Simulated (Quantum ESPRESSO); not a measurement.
# TlBr: deformation potentials from strained cells

Wanted: volume and shear deformation potentials of TlBr, with elastic constants from the same runs. The cell was relaxed beforehand at this level; its volume lies 11.5 % under that of the starting entry.

Calculated with Quantum ESPRESSO 7.5; DFT LDA, scalar-relativistic, plane waves, PseudoDojo norm-conserving pseudopotentials.

## Step 1: Starting point

The structure is cubic, space group Fm-3m (No. 225). The conventional cell has a = 6.417 Å, b = 6.417 Å, c = 6.417 Å, α = 90.00°, β = 90.00°, γ = 90.00°. Tl has 6 Br at 3.21 Å nearest. Nearest to Br lie 6 Tl at 3.21 Å. Farther neighbours and most contacts between anions are not listed.

## Step 2: Ground state

The self-consistent density of the unstrained cell, on which its band runs build.

The input, scf.in:

```
&control
   calculation = 'scf'
   prefix = 'x'
   outdir = './tmp'
   pseudo_dir = './pseudo'
   tprnfor = .true.
   tstress = .true.
/
&system
   ibrav = 0
   nat = 2
   ntyp = 2
   ecutwfc = 62.0
   occupations = 'fixed'
   nbnd = 12
/
&electrons
   conv_thr = 1.0d-12
   mixing_beta = 0.7
   electron_maxstep = 100
/
ATOMIC_SPECIES
 Tl    204.3800  Tl.upf
 Br     79.9040  Br.upf
CELL_PARAMETERS angstrom
     0.000000000    3.208717832    3.208717832
     3.208717832    0.000000000    3.208717832
     3.208717832    3.208717832    0.000000000
ATOMIC_POSITIONS crystal
 Tl     0.000000000   0.000000000   0.000000000
 Br     0.500000000   0.500000000   0.500000000
K_POINTS automatic
 6 6 6 0 0 0
```

Launch:

```bash
OMP_NUM_THREADS=1 mpirun -n 4 pw.x -nk 4 -in scf.in > scf.out
```

The program printed:

```text
Program PWSCF v.7.5

     This program is part of the open-source Quantum ESPRESSO suite
     for quantum simulation of materials; please cite
         "P. Giannozzi et al., J. Phys.:Condens. Matter 21 395502 (2009);
         "P. Giannozzi et al., J. Phys.:Condens. Matter 29 465901 (2017);
         "P. Giannozzi et al., J. Chem. Phys. 152 154105 (2020);
     in publications or presentations arising from this work. More details at

     Message from routine setup:
[...]
Total force =     0.000000     Total SCF correction =     0.000000

     Computing stress (Cartesian axis) and pressure

          total   stress  (Ry/bohr**3)                   (kbar)     P=       -0.11
  -0.00000073   0.00000000   0.00000000           -0.11        0.00        0.00
   0.00000000  -0.00000073  -0.00000000            0.00       -0.11       -0.00
   0.00000000  -0.00000000  -0.00000073            0.00       -0.00       -0.11

     Writing all to output data dir ./tmp/x.save/ :
     XML data file, charge density, pseudopotentials, collected wavefunctions

   JOB DONE.
[key lines of the parts left out:]
!    total energy              =    -153.02294989 Ry
convergence has been achieved in  11 iterations
```

It took 4.3 s on 4 MPI ranks of Arm Neoverse V2, shared host; peak memory 0.08 GiB; 17 s of CPU time.

Numbers from this step:

```yaml
free_energy: -2081.9833 eV
energy_per_atom: -1040.9916 eV
volume_per_atom: 33.04 Å³
pressure: -0.01100 GPa
gap_on_the_ground_state_mesh: 1.492 eV
```

At this level the gap is 1.49 eV on the k-mesh of the self-consistent run, which can miss the band edges.

## Step 3: Effective masses

Central differences along 13 directions give the curvature at each extremum. Two step lengths are used, which the caption names.

The input, bands.in:

```
&control
  verbosity = 'high'
   calculation = 'bands'
   prefix = 'x'
   outdir = './tmp'
   pseudo_dir = './pseudo'
/
&system
  nbnd = 18
   ibrav = 0
   nat = 2
   ntyp = 2
   ecutwfc = 62.0
   occupations = 'fixed'
/
&electrons
  diago_full_acc = .true.
  diago_thr_init = 1.0d-9
   conv_thr = 1.0d-12
   mixing_beta = 0.7
   electron_maxstep = 100
/
ATOMIC_SPECIES
 Tl    204.3800  Tl.upf
 Br     79.9040  Br.upf
CELL_PARAMETERS angstrom
     0.000000000    3.208717832    3.208717832
     3.208717832    0.000000000    3.208717832
     3.208717832    3.208717832    0.000000000
ATOMIC_POSITIONS crystal
 Tl     0.000000000   0.000000000   0.000000000
 Br     0.500000000   0.500000000   0.500000000
K_POINTS crystal
 106
   0.000000000  0.000000000 -0.500000000 1
   0.000000000  0.020427332 -0.479572668 1
   0.020427332  0.000000000 -0.479572668 1
   0.020427332  0.020427332 -0.500000000 1
   0.014444305  0.014444305 -0.471111390 1
  -0.014444305  0.014444305 -0.500000000 1
   0.014444305  0.028888610 -0.485555695 1
  -0.014444305  0.000000000 -0.485555695 1
      [... 98 more points cut here ...]
```

Launch:

```bash
OMP_NUM_THREADS=1 mpirun -n 4 pw.x -nk 4 -in bands.in > bands.out
```

The program printed:

```text
[banner, memory and clock lines left out]
Program PWSCF v.7.5

     Atomic positions and unit cell read from directory:
     ./tmp/x.save/

     Message from routine setup:
     using ibrav=0 with symmetry is DISCOURAGED, use correct ibrav instead

     G-vector sticks info

     bravais-lattice index     =            0
     lattice parameter (alat)  =       8.5752  a.u.
     unit-cell volume          =     445.8833 (a.u.)^3
     number of atoms/cell      =            2
     number of atomic types    =            2
     number of electrons       =        20.00
[...]
-9.2733  -5.1850  -5.1842  -5.1360  -5.0793  -5.0791  -0.9095   3.1077
[...]
15.9777  17.4144

          k =-0.3536-0.3247 0.3536 (  3684 PWs)   bands (ev):

[...]
15.9777  17.4144

          k =-0.3536-0.3536 0.3824 (  3684 PWs)   bands (ev):

[...]
15.9777  17.4144

     [... levels at further points cut ...]
          k =-0.3202-0.3869 0.3202 (  3681 PWs)   bands (ev):

    -9.2735  -5.1833  -5.1813  -5.1353  -5.0796  -5.0789  -0.8950   3.0673
     3.0986   5.0060   6.6687   8.8387   8.8532  13.7425  15.6137  15.9341
    15.9798  17.3979

     XML data file, pseudopotentials, collected wavefunctions
```

Wall time 17 s (4 MPI ranks); peak memory 0.08 GiB.

This step gave:

```
gap                             : 1.492 eV
least direct gap at the extrema : 1.492 eV
```

Principal masses from central differences at 0.008 and 0.03 1/Å; none where several bands meet, where no mass tensor could be fitted or where the gap at the point is too small for a parabola; 0.04 and 0.08 1/Å away from Γ, extrapolated to zero step, since the plane-wave count jumps with k. Band extrema:

```
      band  point  k1  k2   k3  valleys in the zone  degeneracy  E - E_VBM (eV)  direct gap there (eV)  m1 (m_e)  m2 (m_e)  m3 (m_e)  DOS mass of one valley (m_e)  conductivity mass (m_e)  non-parabolicity (1/eV)
conduction      L   0   0  0.5                    4           1           1.492                  1.492     0.235     0.273     0.273                          0.26                    0.259                        -
   valence      L   0   0  0.5                    4           1               0                  1.492     0.288     0.288     0.309                         0.295                    0.295                        -
```

The refined gap is 1.492 eV, within a few meV of the value on the ground-state mesh. Spin–orbit coupling is left out, and with these heavy atoms it can move the edges and change the masses.

## Step 4: Ground state of the strained cell: uniform, +1 %

Uniform scaling of the cell gives the volume potentials and the stiffness against it.

The cell differs from the one that the last finished run ended in (a 4.538 → 4.583 Å, b 4.538 → 4.583 Å, c 4.538 → 4.583 Å).

scf.in: that of step 2 with these lines changed.

```diff
@@ -17,3 +17,3 @@
 &electrons
-   conv_thr = 1.0d-12
+   conv_thr = 1.0d-10
    mixing_beta = 0.7
@@ -25,5 +25,5 @@
 CELL_PARAMETERS angstrom
-     0.000000000    3.208717832    3.208717832
-     3.208717832    0.000000000    3.208717832
-     3.208717832    3.208717832    0.000000000
+     0.000000000    3.240805010    3.240805010
+     3.240805010    0.000000000    3.240805010
+     3.240805010    3.240805010    0.000000000
 ATOMIC_POSITIONS crystal
```

Launch:

```bash
OMP_NUM_THREADS=1 mpirun -n 4 pw.x -nk 4 -in scf.in > scf.out
```

The program printed:

```text
[banner, memory and clock lines left out]
Program PWSCF v.7.5

     Message from routine setup:
     using ibrav=0 with symmetry is DISCOURAGED, use correct ibrav instead

     G-vector sticks info

     bravais-lattice index     =            0
     lattice parameter (alat)  =       8.6610  a.u.
     unit-cell volume          =     459.3940 (a.u.)^3
     number of atoms/cell      =            2
     number of atomic types    =            2
     number of electrons       =        20.00
[...]
atom    2 type  2   force =    -0.00000000   -0.00000000    0.00000000

     Total force =     0.000000     Total SCF correction =     0.000000

     Computing stress (Cartesian axis) and pressure

          total   stress  (Ry/bohr**3)                   (kbar)     P=       -7.43
  -0.00005053  -0.00000000  -0.00000000           -7.43       -0.00       -0.00
  -0.00000000  -0.00005053   0.00000000           -0.00       -7.43        0.00
  -0.00000000   0.00000000  -0.00005053           -0.00        0.00       -7.43

     XML data file, charge density, pseudopotentials, collected wavefunctions
[key lines of the parts left out:]
!    total energy              =    -153.02260719 Ry
convergence has been achieved in   9 iterations
```

Run time: 3.9 s. Hardware: 4 MPI ranks; peak memory 0.26 GiB.

The run ends at a pressure of -0.74 GPa.

## Step 5: Strained cell: uniform, +1 %

The levels at the band extrema in this cell.

The input, bands.in:

```
&control
  verbosity = 'high'
   calculation = 'bands'
   prefix = 'x'
   outdir = './tmp'
   pseudo_dir = './pseudo'
/
&system
  nbnd = 16
   ibrav = 0
   nat = 2
   ntyp = 2
   ecutwfc = 62.0
   occupations = 'fixed'
/
&electrons
  diago_full_acc = .true.
  diago_thr_init = 1.0d-9
   conv_thr = 1.0d-10
   mixing_beta = 0.7
   electron_maxstep = 100
/
ATOMIC_SPECIES
 Tl    204.3800  Tl.upf
 Br     79.9040  Br.upf
CELL_PARAMETERS angstrom
     0.000000000    3.240805010    3.240805010
     3.240805010    0.000000000    3.240805010
     3.240805010    3.240805010    0.000000000
ATOMIC_POSITIONS crystal
 Tl     0.000000000   0.000000000   0.000000000
 Br     0.500000000   0.500000000   0.500000000
K_POINTS crystal
 8
   0.000000000  0.500000000  0.000000000 1
   0.500000000  0.000000000  0.000000000 1
   0.000000000  0.000000000  0.500000000 1
   0.500000000  0.500000000  0.500000000 1
   0.000000000  0.500000000  0.000000000 1
   0.500000000  0.000000000  0.000000000 1
   0.000000000  0.000000000  0.500000000 1
   0.500000000  0.500000000  0.500000000 1
```

Launch:

```bash
OMP_NUM_THREADS=1 mpirun -n 4 pw.x -nk 4 -in bands.in > bands.out
```

The program printed:

```text
[banner, memory and clock lines left out]
Program PWSCF v.7.5

     Atomic positions and unit cell read from directory:
     ./tmp/x.save/

     Message from routine setup:
     using ibrav=0 with symmetry is DISCOURAGED, use correct ibrav instead

     G-vector sticks info

     bravais-lattice index     =            0
     lattice parameter (alat)  =       8.6610  a.u.
     unit-cell volume          =     459.3940 (a.u.)^3
     number of atoms/cell      =            2
     number of atomic types    =            2
     number of electrons       =        20.00
[...]
k =-0.3536 0.3536 0.3536 (  3798 PWs)   bands (ev):

    -9.5111  -5.5135  -5.5135  -5.4704  -5.4207  -5.4207  -1.1288   2.8420
[...]
k = 0.3536 0.3536-0.3536 (  3798 PWs)   bands (ev):

[...]
k = 0.3536 0.3536 0.3536 (  3798 PWs)   bands (ev):

[...]
[... levels at further points cut ...]
          k = 0.3536 0.3536 0.3536 (  3798 PWs)   bands (ev):

    -9.5111  -5.5135  -5.5135  -5.4704  -5.4207  -5.4207  -1.1288   2.8420
     2.8420   4.6603   6.2786   8.4534   8.4534  13.3384  15.3481  15.5837

     XML data file, pseudopotentials, collected wavefunctions
```

Wall time 1.7 s (4 MPI ranks); peak memory 0.26 GiB; 6.6 s of CPU time.

From the highest filled level of the list; bands 1 to 10 are filled. Levels at the listed points:

```
 k1   k2   k3  band 8 (eV)  band 9 (eV)  band 10 (eV)  band 11 (eV)  band 12 (eV)  band 13 (eV)
  0  0.5    0       -1.818       -1.818             0         1.618         3.793         3.793
0.5    0    0       -1.818       -1.818             0         1.618         3.793         3.793
  0    0  0.5       -1.818       -1.818             0         1.618         3.793         3.793
0.5  0.5  0.5       -1.818       -1.818             0         1.618         3.793         3.793
  0  0.5    0       -1.818       -1.818             0         1.618         3.793         3.793
0.5    0    0       -1.818       -1.818             0         1.618         3.793         3.793
  0    0  0.5       -1.818       -1.818             0         1.618         3.793         3.793
0.5  0.5  0.5       -1.818       -1.818             0         1.618         3.793         3.793
```

## Step 6: Ground state of the strained cell: uniform, -1 %

The opposite sign, so that central differences cancel the even orders.

The cell differs from the one that the last finished run ended in (a 4.583 → 4.492 Å, b 4.583 → 4.492 Å, c 4.583 → 4.492 Å).

scf.in: that of step 4 with these lines changed.

```diff
@@ -25,5 +25,5 @@
 CELL_PARAMETERS angstrom
-     0.000000000    3.240805010    3.240805010
-     3.240805010    0.000000000    3.240805010
-     3.240805010    3.240805010    0.000000000
+     0.000000000    3.176630654    3.176630654
+     3.176630654    0.000000000    3.176630654
+     3.176630654    3.176630654    0.000000000
 ATOMIC_POSITIONS crystal
```

Launch:

```bash
OMP_NUM_THREADS=1 mpirun -n 4 pw.x -nk 4 -in scf.in > scf.out
```

The program printed:

```text
[banner, memory and clock lines left out]
Program PWSCF v.7.5

     Message from routine setup:
     using ibrav=0 with symmetry is DISCOURAGED, use correct ibrav instead

     G-vector sticks info

     bravais-lattice index     =            0
     lattice parameter (alat)  =       8.4895  a.u.
     unit-cell volume          =     432.6401 (a.u.)^3
     number of atoms/cell      =            2
     number of atomic types    =            2
     number of electrons       =        20.00
[...]
atom    2 type  2   force =     0.00000000    0.00000000   -0.00000000

     Total force =     0.000000     Total SCF correction =     0.000000

     Computing stress (Cartesian axis) and pressure

          total   stress  (Ry/bohr**3)                   (kbar)     P=        8.49
   0.00005775   0.00000000   0.00000000            8.49        0.00        0.00
   0.00000000   0.00005775   0.00000000            0.00        8.49        0.00
   0.00000000   0.00000000   0.00005775            0.00        0.00        8.49

     XML data file, charge density, pseudopotentials, collected wavefunctions
[key lines of the parts left out:]
!    total energy              =    -153.02256995 Ry
convergence has been achieved in   9 iterations
```

Wall time 3.9 s (4 MPI ranks); peak memory 0.26 GiB; 15 s of CPU time.

The run ends at a pressure of 0.85 GPa.

## Step 7: Strained cell: uniform, -1 %

bands.in: that of step 5 with these lines changed.

```diff
@@ -26,5 +26,5 @@
 CELL_PARAMETERS angstrom
-     0.000000000    3.240805010    3.240805010
-     3.240805010    0.000000000    3.240805010
-     3.240805010    3.240805010    0.000000000
+     0.000000000    3.176630654    3.176630654
+     3.176630654    0.000000000    3.176630654
+     3.176630654    3.176630654    0.000000000
 ATOMIC_POSITIONS crystal
```

Launch:

```bash
OMP_NUM_THREADS=1 mpirun -n 4 pw.x -nk 4 -in bands.in > bands.out
```

The program printed:

```text
[banner, memory and clock lines left out]
Program PWSCF v.7.5

     Atomic positions and unit cell read from directory:
     ./tmp/x.save/

     Message from routine setup:
     using ibrav=0 with symmetry is DISCOURAGED, use correct ibrav instead

     G-vector sticks info

     bravais-lattice index     =            0
     lattice parameter (alat)  =       8.4895  a.u.
     unit-cell volume          =     432.6401 (a.u.)^3
     number of atoms/cell      =            2
     number of atomic types    =            2
     number of electrons       =        20.00
[...]
k =-0.3536 0.3536 0.3536 (  3582 PWs)   bands (ev):

    -9.0242  -4.8477  -4.8477  -4.7924  -4.7266  -4.7266  -0.6937   3.4190
[...]
k = 0.3536 0.3536-0.3536 (  3582 PWs)   bands (ev):

[...]
k = 0.3536 0.3536 0.3536 (  3582 PWs)   bands (ev):

[...]
[... levels at further points cut ...]
          k = 0.3536 0.3536 0.3536 (  3582 PWs)   bands (ev):

    -9.0242  -4.8477  -4.8477  -4.7924  -4.7266  -4.7266  -0.6937   3.4190
     3.4190   5.5370   6.8936   9.1395   9.1395  14.2046  16.2397  16.3576

     XML data file, pseudopotentials, collected wavefunctions
```

Run time: 1.8 s. Hardware: 4 MPI ranks; peak memory 0.26 GiB; 7 s of CPU time.

From the highest filled level of the list; bands 1 to 10 are filled. Levels at the listed points:

```
 k1   k2   k3  band 8 (eV)  band 9 (eV)  band 10 (eV)  band 11 (eV)  band 12 (eV)  band 13 (eV)
  0  0.5    0       -2.118       -2.118             0         1.357         3.603         3.603
0.5    0    0       -2.118       -2.118             0         1.357         3.603         3.603
  0    0  0.5       -2.118       -2.118             0         1.357         3.603         3.603
0.5  0.5  0.5       -2.118       -2.118             0         1.357         3.603         3.603
  0  0.5    0       -2.118       -2.118             0         1.357         3.603         3.603
0.5    0    0       -2.118       -2.118             0         1.357         3.603         3.603
  0    0  0.5       -2.118       -2.118             0         1.357         3.603         3.603
0.5  0.5  0.5       -2.118       -2.118             0         1.357         3.603         3.603
```

## Step 8: Ground state of the strained cell: along z, +1 %

A stretch along z lowers the symmetry: it can split degenerate edges and shift valleys on the z axis against those on x and y.

The cell differs from the one that the last finished run ended in (a 4.492 → 4.561 Å, b 4.492 → 4.561 Å, c 4.492 → 4.538 Å, γ 60.0 → 59.7°).

scf.in: that of step 6 with these lines changed.

```diff
@@ -25,5 +25,5 @@
 CELL_PARAMETERS angstrom
-     0.000000000    3.176630654    3.176630654
-     3.176630654    0.000000000    3.176630654
-     3.176630654    3.176630654    0.000000000
+     0.000000000    3.208717832    3.240805010
+     3.208717832    0.000000000    3.240805010
+     3.208717832    3.208717832    0.000000000
 ATOMIC_POSITIONS crystal
```

Launch:

```bash
OMP_NUM_THREADS=1 mpirun -n 4 pw.x -nk 4 -in scf.in > scf.out
```

The program printed:

```text
[banner, memory and clock lines left out]
Program PWSCF v.7.5

     Message from routine setup:
     using ibrav=0 with symmetry is DISCOURAGED, use correct ibrav instead

     G-vector sticks info

     bravais-lattice index     =            0
     lattice parameter (alat)  =       8.6182  a.u.
     unit-cell volume          =     450.3421 (a.u.)^3
     number of atoms/cell      =            2
     number of atomic types    =            2
     number of electrons       =        20.00
[...]
atom    2 type  2   force =     0.00000000    0.00000000    0.00000000

     Total force =     0.000000     Total SCF correction =     0.000000

     Computing stress (Cartesian axis) and pressure

          total   stress  (Ry/bohr**3)                   (kbar)     P=       -2.59
  -0.00000600  -0.00000000   0.00000000           -0.88       -0.00        0.00
   0.00000000  -0.00000600  -0.00000000            0.00       -0.88       -0.00
   0.00000000   0.00000000  -0.00004075            0.00        0.00       -5.99

     XML data file, charge density, pseudopotentials, collected wavefunctions
[key lines of the parts left out:]
!    total energy              =    -153.02285990 Ry
convergence has been achieved in   9 iterations
```

The job ended after 6.7 s (4 MPI ranks; peak memory 0.26 GiB).

The run ends at a pressure of -0.26 GPa.

(Part 1 of 3 ends here.)

[Launcher and loader lines and one remark on files are left out of these logs.]

[Logs are printed without paths, hosts, clocks, repeated set-up lines and the standing remarks that a program may print on its own settings, such as how far it seeks lower states.]

[Hosts, paths, dates, database ids (printed as entryN), source tags and the programs' standing remarks are cut or masked in the printed files.]
